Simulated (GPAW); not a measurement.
## A GW run on PbI2 (P-3m1) in GPAW, with inputs changed

What do changed inputs do to GW on PbI2 (P-3m1)?

Program: GPAW 26.7.0. Level of theory: PBE and many-body steps on it, plane waves. Results are calculated unless marked as measured.

Report form: the programs' logs are mostly left out.

## 1. Starting point

Symmetry: P-3m1, No. 164, trigonal system. Conventional cell: a = 4.555 Å, b = 4.555 Å, c = 6.977 Å, α = 90.00°, β = 90.00°, γ = 120.00°. Nearest to Pb lie 6 I at 3.21 Å. Nearest to I lie 3 Pb at 3.21 Å. Farther neighbours and most contacts between anions are not listed.

Coordinates:

```xyz
3
Lattice="4.5550 0.0000 0.0000 -2.2775 3.9447 0.0000 0.0000 0.0000 6.9770" Properties=species:S:1:pos:R:3 pbc="T T T"
Pb    0.0000    0.0000    0.0000
I     0.0000    2.6298    1.8489
I     2.2775    1.3149    5.1281
```

The cell and positions come from the Crystallography Open Database and are kept as given unless a step says otherwise. Spin-orbit coupling is left out unless a step names it.

## 2. Base

This step: GPAW 26.7.0; G0W0 on PBE, plane waves, PAW.

G0W0 replaces the xc potential by the self-energy, built once from these orbitals. Only a window of levels is corrected, while the sums run over the empty bands that the input names.

run.py reads:

```python
import json
import numpy as np
from gpaw.mpi import world
from gpaw.response.g0w0 import G0W0

gw = G0W0('full.gpw',
    filename='gw',
    kpts=[0, 2],
    bands=(12, 16),
    ecut=60,
    nbands=132,
    integrate_gamma='WS',
    ppa=True)
gw.calculate()
res = {mode: {k: v for k, v in r.items() if k != 'sigma_eskwn'}
       for mode, r in gw.all_results.items()}

if world.rank == 0:
    with open('result.json', 'w') as f:
        json.dump(res, f, default=lambda x: x.tolist())
```

Launch:

```bash
mpirun -n 4 gpaw python run.py
```

The job ended after 49 s (4 MPI ranks of Arm Neoverse V1, shared host; peak memory 1.7 GiB).

This step gave:

```
G0W0 gap on the points computed              : 2.933 eV
least direct G0W0 gap on the computed points : 2.933 eV
Z at the valence top                         : 0.7983
Z at the conduction bottom                   : 0.8167
starting gap on the mesh                     : 2.196 eV
k of the valence top                         : 0, 0, 0.5
k of the conduction bottom                   : 0, 0, 0.5
```

The gap on the mesh goes from 2.20 eV to 2.93 eV, a correction of +0.74 eV.

## 3. Treatment of q = 0

Edit run.py of step 2 so:

```diff
@@ -9,5 +9,5 @@
     bands=(12, 16),
-    ecut=60,
-    nbands=132,
-    integrate_gamma='WS',
+    ecut=80,
+    nbands=203,
+    integrate_gamma='reciprocal',
     ppa=True)
```

Launch:

```bash
mpirun -n 4 gpaw python run.py
```

Run time: 81 s. Hardware: 4 MPI ranks; peak memory 1.8 GiB; 5.4 min of CPU time.

Numbers from this step:

- G0W0 gap on the points computed: 3.033 eV
- least direct G0W0 gap on the computed points: 3.033 eV
- Z at the valence top: 0.7974
- Z at the conduction bottom: 0.8164
- starting gap on the mesh: 2.196 eV
- k of the valence top: 0, 0, 0.5
- k of the conduction bottom: 0, 0, 0.5

Against G0W0 in GPAW (3×3×4 mesh, 132 bands, screening to 60 eV, Godby-Needs plasmon pole), the gap moves by +0.101 eV.

## 4. More bands than the file holds

Edit run.py of step 3 so:

```diff
@@ -10,4 +10,4 @@
     ecut=80,
-    nbands=203,
-    integrate_gamma='reciprocal',
+    nbands=2445,
+    integrate_gamma='WS',
     ppa=True)
```

Launch:

```bash
mpirun -n 4 gpaw python run.py
```

It took 13 s on 4 MPI ranks; peak memory 1 GiB.

The run stopped with an error after 13 s.

The program's words: AssertionError: Increase GS-nbands or decrease chi0-nbands!

The fault put into this input: more bands than the file holds.

## 5. The runs together

Times are wall times on 4 MPI ranks of Arm Neoverse V1, shared host, good to a factor of about two.

```
               run   mesh  bands  screening cutoff (eV)  DFT gap (eV)  gap on the mesh (eV)  direct (eV)  time
              base  3×3×4    132                     60         2.196                 2.933        2.933  49 s
treatment of q = 0  3×3×4    203                     80         2.196                 3.033        3.033  81 s
```

## 6. Summary of results

```yaml
base: 2.933 eV
treatment_of_q_0: 3.033 eV
known_limits: not at the basis limit; no spin-orbit coupling; coarse k mesh
```

What this shows: Treatment of q = 0: +0.101 eV against base (keys changed: ecut_chi, nbands and integrate_gamma; the shift is their joint effect). Bands and cutoff are finite, so the gap is not at the basis limit. The miss can reach some tenths of an eV and take either sign; the mesh is an error of its own. These stock PAW sets were not made for GW; the filled d or f shell of I lies in the frozen core, which bears on start and correction. In the G0W0 runs levels were corrected at 2 k points alone, so a gap called «on the mesh» is the least over those, and an edge elsewhere would be missed. The 3×3×4 mesh is coarse for this cell, which bears on the long-range parts of exchange and screening. Where an edge is built on 6p states of lead, bismuth or thallium, scalar-relativistic gaps usually stand too wide, by a few tenths to over one eV. The many-body steps are scalar-relativistic: spin-orbit coupling is not in them.

[Paths, hosts, dates, memory and timing lines, banners, echoed tables and standing remarks are left out of the program output.]

[Logs are printed without paths, hosts, clocks, repeated set-up lines and the standing remarks that a program may print on its own settings, such as how far it seeks lower states.]

[Runs of the session that timed out or met a known fault of the program may be left out.]

[Hosts, paths, dates, database ids (printed as entryN), source tags and the programs' standing remarks are cut or masked in the printed files.]
